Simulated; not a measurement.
# Mg_Si (+1) in a 108-atom cell of SiC (P6_3mc), part 2 of 2

How does the lattice of SiC (P6_3mc) respond to Mg_Si at charge +1, and which states lie at the filling edge? The model is a cell of 108 host atoms with 1 Si taken out and 1 Mg put in.

Plane-wave PAW DFT, r2SCAN; relaxation and single points of a defect supercell at fixed charge in a uniform background.

So far: The starting structure; Relaxation, r2SCAN.

### 3. Levels and charges at this geometry

Level of this step: plane-wave PAW DFT, r2SCAN; single point of a charged defect supercell on the structure relaxed with r2SCAN; PAW set soft_1.

Defect states can disperse in a cell of this size, so the energy is taken again at a 2×2×2 shifted mesh, on the relaxed structure. This run also reports how far each state near the gap is spread, and the spin density at the nuclei.

The sampling is now a 2×2×2 shifted mesh.

The input, qp1_M3.point/input.yaml:

```yaml
crystal:
  checkpoint: "../qp1_M3.relax.run"
  host: checkpoint
total_charge: 1
basis:
  ecutwfc: 500
  xc_grid: 2
hamiltonian:
  xc: r2scan
  pseudopotentials: { kind: paw, paw: { folder: soft_1 } }
kpoints:
  mp_grid: { grid: [2, 2, 2], shift: [0.5, 0.5, 0.5] }
magnetization:
  spin_polarized: true
  initial_magnetization: 3
  spin_locking: { lock_magnetization: hard }
scf:
  occupations: { method: fermi_dirac, width: 0.01 }
  max_iter: 80
output:
  forces: true
  eigenvalues: true
  charged_corrections:
    epsilon: [7.09, 7.09, 7.35]
    static_epsilon: [10.43, 10.43, 10.95]
    defect_position: [0.666667, 0.666667, 0.499722]
  eigenstates: { localisation: true }
  populations: true
  efg: {}
checkpoint:
  read: "../qp1_M3.relax.run"
  write: "../qp1_M3.point.run"
  compress: false
  write_wavefunctions: false
  write_every: 100000
```

Command:

```
$ dft run input.yaml --threads 4 --pin off --max-ram 15073MiB --backend cpu --events-out ev --progress --plain --runs-dir out
```

Numbers of over 12 decimals in the logs are rounded to 6 here.

Log:

```text
[...]
crystal.checkpoint: the structure is that of <dir>, a `relax` run, at its step 6: its result, under r2scan at a charge of 1 e; 108 atoms read, 0 with a starting moment; crystal.structure_sha256 for this input is
[...]
Crystal: 108 atoms, lattice volume = 1116.095 Å³
Basis set: ecut = 500 eV, 28399 PW (Γ), exchange–correlation on 144×144×240 points (8 copies of the dense FFT grid, shifted against one another)
Bands: 328, of which v1, the nominal top of the filled ones, is band 219 counted from 1 (218 counted from 0)
Symmetry: 1 space group operations
[...]
k-points: 4 of 8 (time reversal used)
[...]
Stability of the state it starts from, as read at its close in the collinear treatment: not read, because the mixer in use, unlike msr1, does not test its closes by its own steps (another_mixer); its run was given moments
Starting moments: Σ|m| = 3 μB on 108 of 108 sites; this step starts from the density that it was given
[...]
SCF iter  13: F=-49424.239832 eV  HF=-49424.239832 eV  |F-HF|=1.22e-9  |Δ(HF+E_count)|=   1.42e-8  Δρ=5.07e-7 (↑4.43e-7 ↓5.07e-7)  dr2=8.51e-9  dr2_τ=5.07e-11  dr2_m=2.03e-10  M=3.000 μB ∫|m|=3.346 μB  ethr=1.00e-11  ⟨swp⟩=3.0  Hψ=5846  notcnv=0
SCF 1 converged in 13 iterations: F = -49424.239832 eV  dr2 = 8.51e-9
[...]
this state was not tested for a lower state beside it, because the mixer in use, unlike msr1, does not test its closes by its own steps (another_mixer; see scf.mixing.algorithm and scf.lower_state_search)
SCF converged after 13 iterations
Magnetization: 3.0000 μB (220.0000 up, 217.0000 down)
Absolute magnetization: 3.3527 μB (∫|ρ↑−ρ↓|, with the PAW one-centre terms)
[...]
Per-site moments (μB) at R_I (Å): [(8.62051317319181e-5, 0.775284), (-0.00054089, 0.776171), (-0.00135178, 0.774849), [... 105 left out ...]
Free energy (F): -49424.239832 eV
[...]
Internal energy: -49424.236825 eV  (E = F + TS)
E sigma→0 (E₀):  -49424.238329 eV
Entropy (-TS):   -0.003007 eV (-0.028 meV/atom)
Fermi energy:    9.339555 (↑ 10.701485, ↓ 9.319982) eV
[...]
--- Forces (eV/Å), atoms counted from 1 ---
  atom   1  Si     0.03142287    -0.04351647     0.03275724
  atom   2  Si    -0.02989294     0.00947507     0.00633160
  [... 26 atoms left out ...]
  atom  29  Si     0.04893898     0.07454755     0.05315223
  [... 23 atoms left out ...]
  atom  53  Si    -0.11282454     0.14227179    -0.14530536
  [... 5 atoms left out ...]
  atom  59  C      0.04386950    -0.02050156     0.02462195
  [... 5 atoms left out ...]
  atom  65  Si     0.01638826    -0.00353243     0.02813414
  [... 5 atoms left out ...]
  atom  71  C     -0.20183107     0.10920323    -0.01271291
  [... 5 atoms left out ...]
  atom  77  Si     0.02168683    -0.01893649     0.03680495
  [... 11 atoms left out ...]
  atom  89  Si     0.03837222    -0.11286536     0.03017247
  [... 11 atoms left out ...]
  atom 101  Mg     0.05076542     0.01490691    -0.02448282
  [... 2 atoms left out ...]
  atom 104  C      0.05101753    -0.05582639    -0.16392494
  [... 2 atoms left out ...]
  atom 107  C     -0.01757748    -0.07659718     0.01635987
  [... 1 atom left out ...]
  max |Σ_I F_I| component: 4.61e-2 eV/Å
--- PAW observables at the nuclei: V_zz in 10²¹ V/m², potentials from the cell's mean, atoms counted from 1 ---
  [... 56 lines on atoms farther from the defect left out ...]
  atom  29  Si V_zz =    +1.091527   η = 0.7900   by run symmetry: allowed
            electrostatic potential = -1361.425384 V   contact ρ = 12850.700577 e/Å³   contact ρ_s (e/Å³): all electrons -0.180265, valence -0.168683
  [... 46 lines on atoms farther from the defect left out ...]
  atom  53  Si V_zz =    -0.907717   η = 0.3658   by run symmetry: allowed
[...]
atom  59  C  V_zz =    +1.781604   η = 0.0347   by run symmetry: allowed
[...]
atom  65  Si V_zz =    +1.004433   η = 0.8573   by run symmetry: allowed
[...]
atom  71  C  V_zz =    +1.879326   η = 0.0244   by run symmetry: allowed
[...]
atom  77  Si V_zz =    +1.014209   η = 0.8417   by run symmetry: allowed
[...]
atom  89  Si V_zz =    +1.082432   η = 0.8750   by run symmetry: allowed
[...]
atom 101  Mg V_zz =    -0.162840   η = 0.9093   by run symmetry: allowed
[...]
atom 104  C  V_zz =    +2.206189   η = 0.0131   by run symmetry: allowed
[...]
atom 107  C  V_zz =    +1.908987   η = 0.0299   by run symmetry: allowed
[...]
F Makov-Payne    = n/a  (the rows are of the electrons' constant alone; dft place-levels tells what screens the charge)
[...]
--- Band table (eV; the first three rows and the last of 8) ---
[...]
[... further k-points left out ...]
--- Löwdin populations: 108 sites ---
  site symbol       q [e]    m [muB]
     0     Si      2.9245    -0.0007
     1     Si      2.9266    -0.0021
  [... 26 atoms left out ...]
    28     Si      2.9582    -0.0214
  [... 23 atoms left out ...]
    52     Si      2.9547    -0.0207
  [... 5 atoms left out ...]
    58      C      5.0287     0.5070
  [... 5 atoms left out ...]
    64     Si      2.9583    -0.0209
  [... 5 atoms left out ...]
    70      C      5.0202     0.5276
  [... 5 atoms left out ...]
    76     Si      2.9577    -0.0210
  [... 11 atoms left out ...]
    88     Si      2.9577    -0.0205
  [... 11 atoms left out ...]
   100     Mg      8.4600    -0.0179
  [... 2 atoms left out ...]
   103      C      5.0151     0.5344
  [... 2 atoms left out ...]
   106      C      5.0173     0.5279
  [... 1 atom left out ...]
  spilling = 0.010031 (of n_electrons = 437.000000)
```

Run time: 8.5 min. Hardware: 4 threads of Intel Xeon Platinum 8259CL at 2.50GHz (Skylake/Cascade Lake), shared host; peak memory 9.3 GiB.

Under r2SCAN at a 2×2×2 shifted mesh the largest force component on this structure is 0.20 eV/Å, so it isn't at rest in these settings.

From eigenstates.tsv, first k-point; energies on the run's zero. The participation number counts the atoms that a state is spread over, of 108; bands count from 0.

```tsv
spin	band	energy (eV)	occupation	participation	largest share on	share
down	211	8.626	1.00	74.0	C60	0.03
down	212	8.702	1.00	74.1	C103	0.03
down	213	8.812	1.00	73.9	C7	0.03
down	214	8.868	1.00	70.5	C94	0.03
down	215	8.969	1.00	73.5	C91	0.03
down	216	9.032	1.00	77.0	C19	0.02
down	217	9.348	0.06	16.8	C107	0.17
down	218	9.826	0.00	9.0	C104	0.29
down	219	9.973	0.00	8.8	C71	0.27
down	220	12.281	0.00	98.3	Si64	0.02
down	221	12.304	0.00	100.7	Si4	0.02
up	214	8.717	1.00	61.6	C82	0.04
up	215	8.806	1.00	50.5	C71	0.07
up	216	8.902	1.00	70.7	C43	0.03
up	217	8.943	1.00	61.0	C104	0.06
up	218	9.034	1.00	49.0	C71	0.07
up	219	9.134	1.00	72.9	C71	0.04
up	220	12.254	0.00	100.1	Si64	0.02
up	221	12.273	0.00	100.7	Si4	0.02
up	222	12.553	0.00	97.3	Si63	0.02
up	223	12.558	0.00	95.8	Si87	0.02
up	224	12.814	0.00	104.9	Si87	0.01
```

Löwdin populations of the atoms near the centre, and their excess over far atoms of the same element, which can also hold differences between inequivalent host sites (the log counts sites from 0):

```tsv
atom	distance from the centre (Å)	electrons	excess
Mg101	0.01	8.460	-
C71	2.09	5.020	0.049
C59	2.10	5.029	0.058
C107	2.11	5.017	0.046
C104	2.12	5.015	0.044
Si89	3.09	2.958	0.023
Si29	3.09	2.958	0.023
Si53	3.10	2.955	0.020
```

The largest moments in the atoms' spheres: C71 0.28, C107 0.28, C104 0.28, C59 0.27, C35 0.09, C47 0.09 μB.

Contact couplings A = (2/3) μ0 ge μB gN μN ρs / (2S h), for each element's most abundant magnetic isotope:

```tsv
atom	isotope	distance from the centre (Å)	contact spin density (e/Å³)	A (MHz)
C71	13C	2.09	0.400	22.2
C107	13C	2.11	0.376	20.9
C59	13C	2.10	0.362	20.1
C104	13C	2.12	0.353	19.6
Si62	29Si	3.12	-0.203	8.9
Si98	29Si	3.12	-0.200	8.8
C35	13C	4.74	0.158	8.8
Si63	29Si	3.11	-0.200	8.8
Si99	29Si	3.11	-0.199	8.7
C47	13C	4.74	0.156	8.7
```

From the caveats of place-levels on the r2SCAN run of this state at a 2×2×2 shifted mesh, each cut to its opening words:

- charge +1 (3 μB): a band-filling correction moves a carrier to the host's band edge, which changes its energy by -0.042 eV
- charge +1 (3 μB): its moments are held at its close (magnetization.spin_locking), by a field of 0.009 eV a Bohr magneton, and its energy and levels are of the state that this [...]
- charge +1 (3 μB): flagged: stability check not made

### 4. Outcome

```yaml
charge: +1
total_moment: 3.00 μB, locked in the input
energy_gained_in_the_first_finished_relaxation_of_this_state_as_set_up: 5.69 eV, from the randomly displaced start
largest_displacement_from_the_ideal_sites: 0.22 Å
neighbours_of_mg101: C 2.10, C 2.10, C 2.11, C 2.11, Si 3.08, Si 3.09, Si 3.10, Si 3.10, Si 3.10, Si 3.10, Si 3.11, Si 3.11, Si 3.11, Si 3.11 Å
move_of_mg101_off_its_site: 0.01 Å
states_at_the_filling_edge: filled in part
largest_moment_in_an_atom_s_sphere: 0.28 μB on C71; 3 others come within a tenth of that
```

What this shows: At charge +1 the cell relaxes by 5.69 eV from its start (a figure that depends in part on that start) in its first finished relaxation; after the last one (r2SCAN) atoms stand up to 0.22 Å from the ideal sites. place-levels (r2SCAN) holds charge +1 at 3 μB (lowest) and 1 μB (0.05 eV over the lowest), and puts (+1/0) at 0.00 eV (with band filling) above the valence top, with a gap of 2.37 eV. The energy fell by 5.695 eV from the randomly displaced start; against the sites as typed, C107 ends farthest off, by 0.22 Å, once the mean shift is taken out. Against a neutral run at the same places, place-levels reads the difference in charge as narrow (2.61 Å where it is widest against the cell, wide from 2.62 Å); the carrier so read can be that of either run. Under r2SCAN at a 2×2×2 shifted mesh, some levels at the filling edge are filled in part, under a smearing of 0.01 eV. Under r2SCAN at a 2×2×2 shifted mesh, the place-levels run that reads this state adds a band-filling term of -0.04 eV, which it does where it finds carriers beyond a band edge of the host. Under r2SCAN the spin or a carrier reads as spread out; as far as it is, those hyperfine couplings shrink as the cell grows and aren't those of a centre alone. Keep in mind: r2SCAN makes the gap too small and tends to spread out bound carriers; force components of up to 0.20 eV/Å remain in a run at the final settings.

[Logs are printed without paths, hosts, clocks, repeated set-up lines and the standing remarks that a program may print on its own settings, such as how far it seeks lower states.]

[Hosts, paths, dates, database ids (printed as entryN), source tags and the programs' standing remarks are cut or masked in the printed files.]

[A defect's name tells the site on which it was built; relaxed atoms can leave that site.]

[For some hosts the program warned that the k-mesh of the response run may be too coarse for force constants and the static dielectric constant; such warnings are not shown here.]
